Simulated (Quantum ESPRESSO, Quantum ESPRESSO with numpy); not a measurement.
# BN under uniaxial strain along [110], part 3 of 3

How do the gap, the valleys and the masses of BN change under stress along [110]? The cell was relaxed beforehand at this level; its volume lies 1.5 % under that of the starting entry.

Quantum ESPRESSO 7.5; DFT PBEsol, scalar-relativistic, plane waves, GBRV ultrasoft pseudopotentials.

So far, gap (eV): step 4 (band edges, strain +0 %) 4.29; step 8 (strain 0.005) 4.22; step 10 (strain -0.01) 4.20; step 12 (strain 0.01) 4.15; step 14 (strain -0.015) 4.15.

## 16. Band edges, strain +1.5 %

bands.in

```
&CONTROL
  verbosity = 'high'
  calculation   = 'bands'
  prefix        = 'x'
  outdir        = './tmp'
  pseudo_dir    = './pseudo'
/
&SYSTEM
  nbnd = 12
  ibrav       = 0
  nat         = 2
  ntyp        = 2
  ecutwfc     = 45.0
  ecutrho     = 270.0
  occupations = 'smearing'
  smearing    = 'gaussian'
  degauss     = 0.001
/
&ELECTRONS
  diago_full_acc = .true.
  diago_thr_init = 1.0d-9
  conv_thr         = 1.0d-10
  mixing_beta      = 0.7
  electron_maxstep = 100
/
ATOMIC_SPECIES
 B      10.8100  B.upf
 N      14.0070  N.upf
CELL_PARAMETERS angstrom
     0.013369540    1.817366279    1.797458643
     1.817366279    0.013369540    1.797458643
     1.830735819    1.830735819    0.000000000
ATOMIC_POSITIONS crystal
 B      0.000165021   0.000165021  -0.000165021
 N      0.249834979   0.249834979   0.250165021
K_POINTS crystal
 318
   0.000000000  0.500000000  0.500000000 1
   0.000085113  0.511569713  0.511654826 1
   0.011569713  0.500085113  0.511654826 1
   0.011442977  0.511442977  0.500000000 1
   0.008241207  0.508241207  0.516482413 1
  -0.008120838  0.508120838  0.500000000 1
   0.008151591  0.516272429  0.508241207 1
  -0.008031223  0.500089616  0.508241207 1
      [... 310 more points cut here ...]
```

Launch:

```console
$ OMP_NUM_THREADS=1 mpirun -n 3 pw.x -nk 3 -in bands.in > bands.out
```

What it wrote:

```text
[banner, memory and clock lines left out]
Program PWSCF v.7.5

     Atomic positions and unit cell read from directory:
     ./tmp/x.save/

     Message from routine setup:
     using ibrav=0 with symmetry is DISCOURAGED, use correct ibrav instead

     G-vector sticks info

     bravais-lattice index     =            0
     lattice parameter (alat)  =       4.8304  a.u.
     unit-cell volume          =      80.1211 (a.u.)^3
     number of atoms/cell      =            2
     number of atomic types    =            2
     number of electrons       =         8.00
[...]
31.5322  38.0603  44.3198  44.6148

          k = 0.7033 0.0111 0.0000 (   410 PWs)   bands (ev):

    -3.5656   2.0615   6.1709   6.1732  15.4088  20.2095  28.7259  28.9305
    31.5325  38.0461  44.2599  44.5968

          k = 0.7033-0.0052 0.0163 (   414 PWs)   bands (ev):

    -3.5657   2.0615   6.1686   6.1751  15.4089  20.2096  28.7418  28.9177
    31.5326  38.0453  44.2973  44.5530

     [... levels at further points cut ...]
          k = 0.0387 0.0012-0.0188 (   411 PWs)   bands (ev):

    -9.1125  10.8748  10.9563  11.0579  19.6516  19.7747  20.0506  21.4130
    35.3922  37.1552  38.4505  38.9667

     XML data file, pseudopotentials, collected wavefunctions
```

It took 9.2 s on 3 MPI ranks of Intel Xeon at 2.80GHz (Skylake/Cascade Lake), shared host; peak memory 0.21 GiB; 27 s of CPU time.

Principal masses from central differences at 0.008 and 0.03 1/Å; none where several bands meet, where no mass tensor could be fitted or where the gap at the point is too small for a parabola; 0.04 and 0.08 1/Å away from Γ, extrapolated to zero step, since the plane-wave count jumps with k; further search points (duplicates, points on the flank of a listed extremum, points without a mass tensor) are left out. Band extrema:

| band | point | k1 | k2 | k3 | valleys in the zone | degeneracy | E - E_VBM (eV) | direct gap there (eV) | m1 (m_e) | m2 (m_e) | m3 (m_e) | DOS mass of one valley (m_e) | conductivity mass (m_e) | non-parabolicity (1/eV) |
| --- | --- | --- | --- | --- | --- | --- | --- | --- | --- | --- | --- | --- | --- | --- |
| conduction | (0,0.5,0.5) | 0 | 0.5 | 0.5 | 2 | 1 | 4.275 | 9.205 | 0.293 | 0.295 | 0.899 | 0.426 | 0.379 | - |
| conduction | (0.5,0.5,0) | 0.5 | 0.5 | 0 | 1 | 1 | 4.072 | 9.013 | 0.277 | 0.319 | 0.872 | 0.426 | 0.38 | - |
| valence | Γ | 0 | 0 | 0 | 1 | 1 | 0 | 8.517 | 0.49 | 0.512 | 0.567 | 0.522 | 0.521 | - |

The gap is 4.072 eV, -219 meV against the first member of the series.

## 17. Cell, strain -2 %

relax.in

```
&CONTROL
  calculation   = 'relax'
  prefix        = 'x'
  outdir        = './tmp'
  pseudo_dir    = './pseudo'
  tprnfor       = .true.
  tstress       = .true.
  forc_conv_thr = 1.5d-04
  etot_conv_thr = 1.0d-06
  nstep         = 40
/
&SYSTEM
  ibrav       = 0
  nat         = 2
  ntyp        = 2
  ecutwfc     = 45.0
  ecutrho     = 270.0
  occupations = 'smearing'
  smearing    = 'gaussian'
  degauss     = 0.001
/
&ELECTRONS
  conv_thr         = 1.0d-10
  mixing_beta      = 0.7
  electron_maxstep = 100
/
&IONS
/
ATOMIC_SPECIES
 B      10.8100  B.upf
 N      14.0070  N.upf
CELL_PARAMETERS angstrom
    -0.017794814    1.785401812    1.812168830
     1.785401812   -0.017794814    1.812168830
     1.767606998    1.767606998    0.000000000
ATOMIC_POSITIONS crystal
 B      0.000000000   0.000000000   0.000000000
 N      0.250000000   0.250000000   0.250000000
K_POINTS automatic
 8 8 8 0 0 0
```

Launch:

```console
$ OMP_NUM_THREADS=1 mpirun -n 3 pw.x -nk 3 -in relax.in > relax.out
```

What it wrote:

```text
[banner, memory and clock lines left out]
Program PWSCF v.7.5

     Message from routine setup:
     using ibrav=0 with symmetry is DISCOURAGED, use correct ibrav instead

     G-vector sticks info

     bravais-lattice index     =            0
     lattice parameter (alat)  =       4.8075  a.u.
     unit-cell volume          =      77.9568 (a.u.)^3
     number of atoms/cell      =            2
     number of atomic types    =            2
[...]
bfgs converged in   3 scf cycles and   2 bfgs steps
     (criteria: energy <  1.0E-06 Ry, force <  1.5E-04 Ry/Bohr)

     End of BFGS Geometry Optimization

     Final energy             =     -26.6470707508 Ry

     File ./tmp/x.bfgs deleted, as requested
Begin final coordinates

ATOMIC_POSITIONS (crystal)
B               -0.0003431498       -0.0003431498        0.0003431498
N                0.2503431498        0.2503431498        0.2496568502
End final coordinates

     XML data file, charge density, pseudopotentials, collected wavefunctions
[key lines of the parts left out:]
!    total energy              =     -26.64707075 Ry
the Fermi energy is    15.2844 ev
convergence has been achieved in   5 iterations
```

It took 7.3 s on 3 MPI ranks; peak memory 0.21 GiB; 21 s of CPU time.

With a free strain of -0.03 % and +0.47 %, built into this cell, the stress on the free axes is gone.

## 18. Band edges, strain -2 %

bands.in

```
&CONTROL
  verbosity = 'high'
  calculation   = 'bands'
  prefix        = 'x'
  outdir        = './tmp'
  pseudo_dir    = './pseudo'
/
&SYSTEM
  nbnd = 12
  ibrav       = 0
  nat         = 2
  ntyp        = 2
  ecutwfc     = 45.0
  ecutrho     = 270.0
  occupations = 'smearing'
  smearing    = 'gaussian'
  degauss     = 0.001
/
&ELECTRONS
  diago_full_acc = .true.
  diago_thr_init = 1.0d-9
  conv_thr         = 1.0d-10
  mixing_beta      = 0.7
  electron_maxstep = 100
/
ATOMIC_SPECIES
 B      10.8100  B.upf
 N      14.0070  N.upf
CELL_PARAMETERS angstrom
    -0.017794814    1.785401812    1.812168830
     1.785401812   -0.017794814    1.812168830
     1.767606998    1.767606998    0.000000000
ATOMIC_POSITIONS crystal
 B     -0.000343150  -0.000343150   0.000343150
 N      0.250343150   0.250343150   0.249656850
K_POINTS crystal
 318
   0.000000000  0.500000000  0.500000000 1
  -0.000113285  0.511366221  0.511252936 1
   0.011366221  0.499886715  0.511252936 1
   0.011536625  0.511536625  0.500000000 1
   0.007957027  0.507957027  0.515914054 1
  -0.008117237  0.508117237  0.500000000 1
   0.008077521  0.516194758  0.507957027 1
  -0.008237730  0.499879506  0.507957027 1
      [... 310 more points cut here ...]
```

Launch:

```console
$ OMP_NUM_THREADS=1 mpirun -n 3 pw.x -nk 3 -in bands.in > bands.out
```

What it wrote:

```text
[banner, memory and clock lines left out]
Program PWSCF v.7.5

     Atomic positions and unit cell read from directory:
     ./tmp/x.save/

     Message from routine setup:
     using ibrav=0 with symmetry is DISCOURAGED, use correct ibrav instead

     G-vector sticks info

     bravais-lattice index     =            0
     lattice parameter (alat)  =       4.8075  a.u.
     unit-cell volume          =      77.9568 (a.u.)^3
     number of atoms/cell      =            2
     number of atomic types    =            2
     number of electrons       =         8.00
[...]
32.6430  39.1289  45.0605  45.4737

          k = 0.7125 0.0233 0.0000 (   390 PWs)   bands (ev):

    -3.1659   2.4507   6.3589   6.3647  15.7299  20.6015  29.5954  29.7989
    32.6429  39.1131  45.0333  45.4160

          k = 0.7125 0.0071 0.0162 (   392 PWs)   bands (ev):

    -3.1658   2.4506   6.3619   6.3623  15.7296  20.6012  29.5838  29.8059
    32.6427  39.1137  45.0040  45.4548

     [... levels at further points cut ...]
          k = 0.0377 0.0003-0.0187 (   401 PWs)   bands (ev):

    -8.9856  11.2820  11.4047  11.5392  20.1094  20.4113  20.6394  22.3272
    36.3438  38.1364  38.8545  40.0229

     XML data file, pseudopotentials, collected wavefunctions
```

The job ended after 10 s (3 MPI ranks; peak memory 0.21 GiB).

Principal masses from central differences at 0.008 and 0.03 1/Å; none where several bands meet, where no mass tensor could be fitted or where the gap at the point is too small for a parabola; 0.04 and 0.08 1/Å away from Γ, extrapolated to zero step, since the plane-wave count jumps with k; further search points (duplicates, points on the flank of a listed extremum, points without a mass tensor) are left out. Band extrema:

| band | point | k1 | k2 | k3 | valleys in the zone | degeneracy | E - E_VBM (eV) | direct gap there (eV) | m1 (m_e) | m2 (m_e) | m3 (m_e) | DOS mass of one valley (m_e) | conductivity mass (m_e) | non-parabolicity (1/eV) |
| --- | --- | --- | --- | --- | --- | --- | --- | --- | --- | --- | --- | --- | --- | --- |
| conduction | (0,0.5,0.5) | 0 | 0.5 | 0.5 | 2 | 1 | 4.096 | 9.336 | 0.292 | 0.296 | 0.869 | 0.422 | 0.377 | - |
| conduction | (0.5,0.5,0) | 0.5 | 0.5 | 0 | 1 | 1 | 4.335 | 9.164 | 0.266 | 0.323 | 0.904 | 0.427 | 0.377 | - |
| valence | Γ | 0 | 0 | 0 | 1 | 1 | 0 | 8.458 | 0.276 | 0.54 | 4.11 | 0.849 | 0.524 | - |

The gap is 4.096 eV, -195 meV against the first member of the series.

## 19. Cell, strain +2 %

Changes to relax.in since step 17:

```diff
@@ -32,5 +32,5 @@
 CELL_PARAMETERS angstrom
-    -0.017794814    1.785401812    1.812168830
-     1.785401812   -0.017794814    1.812168830
-     1.767606998    1.767606998    0.000000000
+     0.017840168    1.821914054    1.795379016
+     1.821914054    0.017840168    1.795379016
+     1.839754222    1.839754222    0.000000000
 ATOMIC_POSITIONS crystal
```

Launch:

```console
$ OMP_NUM_THREADS=1 mpirun -n 3 pw.x -nk 3 -in relax.in > relax.out
```

What it wrote:

```text
[banner, memory and clock lines left out]
Program PWSCF v.7.5

     Message from routine setup:
     using ibrav=0 with symmetry is DISCOURAGED, use correct ibrav instead

     G-vector sticks info

     bravais-lattice index     =            0
     lattice parameter (alat)  =       4.8338  a.u.
     unit-cell volume          =      80.4261 (a.u.)^3
     number of atoms/cell      =            2
     number of atomic types    =            2
[...]
bfgs converged in   3 scf cycles and   2 bfgs steps
     (criteria: energy <  1.0E-06 Ry, force <  1.5E-04 Ry/Bohr)

     End of BFGS Geometry Optimization

     Final energy             =     -26.6471805446 Ry

     File ./tmp/x.bfgs deleted, as requested
Begin final coordinates

ATOMIC_POSITIONS (crystal)
B                0.0002024340        0.0002024340       -0.0002024340
N                0.2497975660        0.2497975660        0.2502024340
End final coordinates

     XML data file, charge density, pseudopotentials, collected wavefunctions
[key lines of the parts left out:]
!    total energy              =     -26.64718054 Ry
the Fermi energy is    14.6161 ev
convergence has been achieved in   4 iterations
```

Elapsed: 8.3 s, on 3 MPI ranks; peak memory 0.21 GiB; 24 s of CPU time.

With a free strain of +0.02 % and -0.46 %, built into this cell, the stress on the free axes is gone.

## 20. Band edges, strain +2 %

bands.in

```
&CONTROL
  verbosity = 'high'
  calculation   = 'bands'
  prefix        = 'x'
  outdir        = './tmp'
  pseudo_dir    = './pseudo'
/
&SYSTEM
  nbnd = 12
  ibrav       = 0
  nat         = 2
  ntyp        = 2
  ecutwfc     = 45.0
  ecutrho     = 270.0
  occupations = 'smearing'
  smearing    = 'gaussian'
  degauss     = 0.001
/
&ELECTRONS
  diago_full_acc = .true.
  diago_thr_init = 1.0d-9
  conv_thr         = 1.0d-10
  mixing_beta      = 0.7
  electron_maxstep = 100
/
ATOMIC_SPECIES
 B      10.8100  B.upf
 N      14.0070  N.upf
CELL_PARAMETERS angstrom
     0.017840168    1.821914054    1.795379016
     1.821914054    0.017840168    1.795379016
     1.839754222    1.839754222    0.000000000
ATOMIC_POSITIONS crystal
 B      0.000202434   0.000202434  -0.000202434
 N      0.249797566   0.249797566   0.250202434
K_POINTS crystal
 318
   0.000000000  0.500000000  0.500000000 1
   0.000113574  0.511598665  0.511712239 1
   0.011598665  0.500113574  0.511712239 1
   0.011429738  0.511429738  0.500000000 1
   0.008281804  0.508281804  0.516563607 1
  -0.008121186  0.508121186  0.500000000 1
   0.008162354  0.516283540  0.508281804 1
  -0.008001736  0.500119450  0.508281804 1
      [... 310 more points cut here ...]
```

Launch:

```console
$ OMP_NUM_THREADS=1 mpirun -n 3 pw.x -nk 3 -in bands.in > bands.out
```

What it wrote:

```text
[banner, memory and clock lines left out]
Program PWSCF v.7.5

     Atomic positions and unit cell read from directory:
     ./tmp/x.save/

     Message from routine setup:
     using ibrav=0 with symmetry is DISCOURAGED, use correct ibrav instead

     G-vector sticks info

     bravais-lattice index     =            0
     lattice parameter (alat)  =       4.8338  a.u.
     unit-cell volume          =      80.4261 (a.u.)^3
     number of atoms/cell      =            2
     number of atomic types    =            2
     number of electrons       =         8.00
[...]
31.4005  37.9049  44.1591  44.5485

          k = 0.7021 0.0094 0.0000 (   414 PWs)   bands (ev):

    -3.6192   2.0081   6.1462   6.1501  15.3657  20.1576  28.5535  28.8274
    31.4008  37.8910  44.0993  44.5319

          k = 0.7021-0.0069 0.0163 (   416 PWs)   bands (ev):

    -3.6193   2.0081   6.1437   6.1520  15.3659  20.1577  28.5707  28.8142
    31.4011  37.8899  44.1365  44.4864

     [... levels at further points cut ...]
          k = 0.0388 0.0012-0.0188 (   411 PWs)   bands (ev):

    -9.1301  10.7970  10.8959  11.0140  19.5193  19.6490  20.0393  21.3328
    35.2628  36.9881  38.4038  38.8006

     XML data file, pseudopotentials, collected wavefunctions
```

Elapsed: 9.4 s, on 3 MPI ranks; peak memory 0.21 GiB.

Principal masses from central differences at 0.008 and 0.03 1/Å; none where several bands meet, where no mass tensor could be fitted or where the gap at the point is too small for a parabola; 0.04 and 0.08 1/Å away from Γ, extrapolated to zero step, since the plane-wave count jumps with k; further search points (duplicates, points on the flank of a listed extremum, points without a mass tensor) are left out. Band extrema:

| band | point | k1 | k2 | k3 | valleys in the zone | degeneracy | E - E_VBM (eV) | direct gap there (eV) | m1 (m_e) | m2 (m_e) | m3 (m_e) | DOS mass of one valley (m_e) | conductivity mass (m_e) | non-parabolicity (1/eV) |
| --- | --- | --- | --- | --- | --- | --- | --- | --- | --- | --- | --- | --- | --- | --- |
| conduction | (0,0.5,0.5) | 0 | 0.5 | 0.5 | 2 | 1 | 4.271 | 9.185 | 0.292 | 0.296 | 0.905 | 0.428 | 0.379 | - |
| conduction | (0.5,0.5,0) | 0.5 | 0.5 | 0 | 1 | 1 | 3.997 | 8.927 | 0.272 | 0.328 | 0.866 | 0.426 | 0.38 | - |
| valence | Γ | 0 | 0 | 0 | 1 | 1 | 0 | 8.427 | 0.481 | 0.511 | 0.584 | 0.523 | 0.522 | - |

The gap is 3.997 eV, -294 meV against the first member of the series.

## 21. The series

This step: DFT PBEsol, scalar-relativistic, plane waves, GBRV ultrasoft pseudopotentials (Quantum ESPRESSO with numpy post-processing).

Strain along 110 imposed, the two axes across it free; first free axis [1-10], second 001. Series, by row:

| imposed strain | strain of the first free axis | strain of the second free axis | pressure (GPa) | volume (Å³/atom) | gap (eV) | VBM | CBM | electron conductivity mass (m_e) | hole conductivity mass (m_e) | next valence level below the top (eV) | next conduction valley above the bottom (eV) |
| --- | --- | --- | --- | --- | --- | --- | --- | --- | --- | --- | --- |
| -0.02 | -2.70e-4 | 0.00471 | 6.4 | 5.776 | 4.096 | Γ | (0,0.5,0.5) | 0.377 | 0.524 | - | 0.2384 |
| -0.015 | -1.90e-4 | 0.00353 | 4.73 | 5.799 | 4.149 | Γ | (0,0.5,0.5) | 0.377 | 0.523 | 0.1024 | 0.1828 |
| -0.01 | -1.20e-4 | 0.00236 | 3.11 | 5.822 | 4.198 | Γ | (0,0.5,0.5) | 0.378 | 0.506 | 0.0649 | 0.1245 |
| -0.005 | -4.00e-5 | 0.00119 | 1.53 | 5.845 | 4.246 | Γ | (0,0.5,0.5) | 0.378 | - | 0.0309 | 0.0635 |
| 0 | 2.00e-5 | 2.00e-5 | 0.01 | 5.868 | 4.291 | Γ | (0,-0.5,-0.5) | 0.379 | 0.657 | - | - |
| 0.005 | 7.00e-5 | -0.00113 | -1.47 | 5.891 | 4.219 | Γ | (0.5,0.5,0) | 0.379 | - | 0.0221 | 0.0653 |
| 0.01 | 1.30e-4 | -0.00229 | -2.9 | 5.914 | 4.146 | Γ | (0.5,0.5,0) | 0.379 | 0.52 | 0.0445 | 0.133 |
| 0.015 | 1.80e-4 | -0.00345 | -4.29 | 5.936 | 4.072 | Γ | (0.5,0.5,0) | 0.38 | 0.521 | 0.0671 | 0.2028 |
| 0.02 | 2.20e-4 | -0.0046 | -5.63 | 5.959 | 3.997 | Γ | (0.5,0.5,0) | 0.38 | 0.522 | 0.0898 | 0.2746 |

## 22. Summary of results

```
strain -2 %   : gap 4.096 eV, electron conductivity mass 0.377 mₑ
strain -1.5 % : gap 4.149 eV, electron conductivity mass 0.377 mₑ
strain -1 %   : gap 4.198 eV, electron conductivity mass 0.378 mₑ
strain -0.5 % : gap 4.246 eV, electron conductivity mass 0.378 mₑ
strain +0 %   : gap 4.291 eV, electron conductivity mass 0.379 mₑ
strain +0.5 % : gap 4.219 eV, electron conductivity mass 0.379 mₑ
strain +1 %   : gap 4.146 eV, electron conductivity mass 0.379 mₑ
strain +1.5 % : gap 4.072 eV, electron conductivity mass 0.38 mₑ
strain +2 %   : gap 3.997 eV, electron conductivity mass 0.38 mₑ
```

Under compression the gap changes by -97 meV for each per cent of compression (line through 5 points, worst residual 2 meV). Under tension the gap changes by -147 meV for each per cent of tension (line through 5 points, worst residual 1 meV). At small strain [1-10] responds with 0.01 times the imposed strain, and [001] with -0.23 times. The strain splits the valence top: the next level lies 65 meV below it at -1 % and 44 meV below it at +1 %. Without spin–orbit coupling, spacings that are not well above its splitting, and the hole masses, are not those of the real crystal. The structure type is kept, and no dislocations or phase changes relieve the strain. The electron mass in the table averages three directions; which valleys are lowest decides the masses in and across the plane. Masses in the series are curvatures where the edge is a single band and thermal averages where it is degenerate or crowded, so they are not all alike in kind. Semilocal functionals usually give gaps that are too small, and light masses that are too light along with them. Principal masses come from a fit over all directions and scatter against single directions by up to about 15 % where the bands are not parabolic.

[Launcher and loader lines and one remark on files are left out of these logs.]

[Logs are printed without paths, hosts, clocks, repeated set-up lines and the standing remarks that a program may print on its own settings, such as how far it seeks lower states.]

[Hosts, paths, dates, database ids (printed as entryN), source tags and the programs' standing remarks are cut or masked in the printed files.]
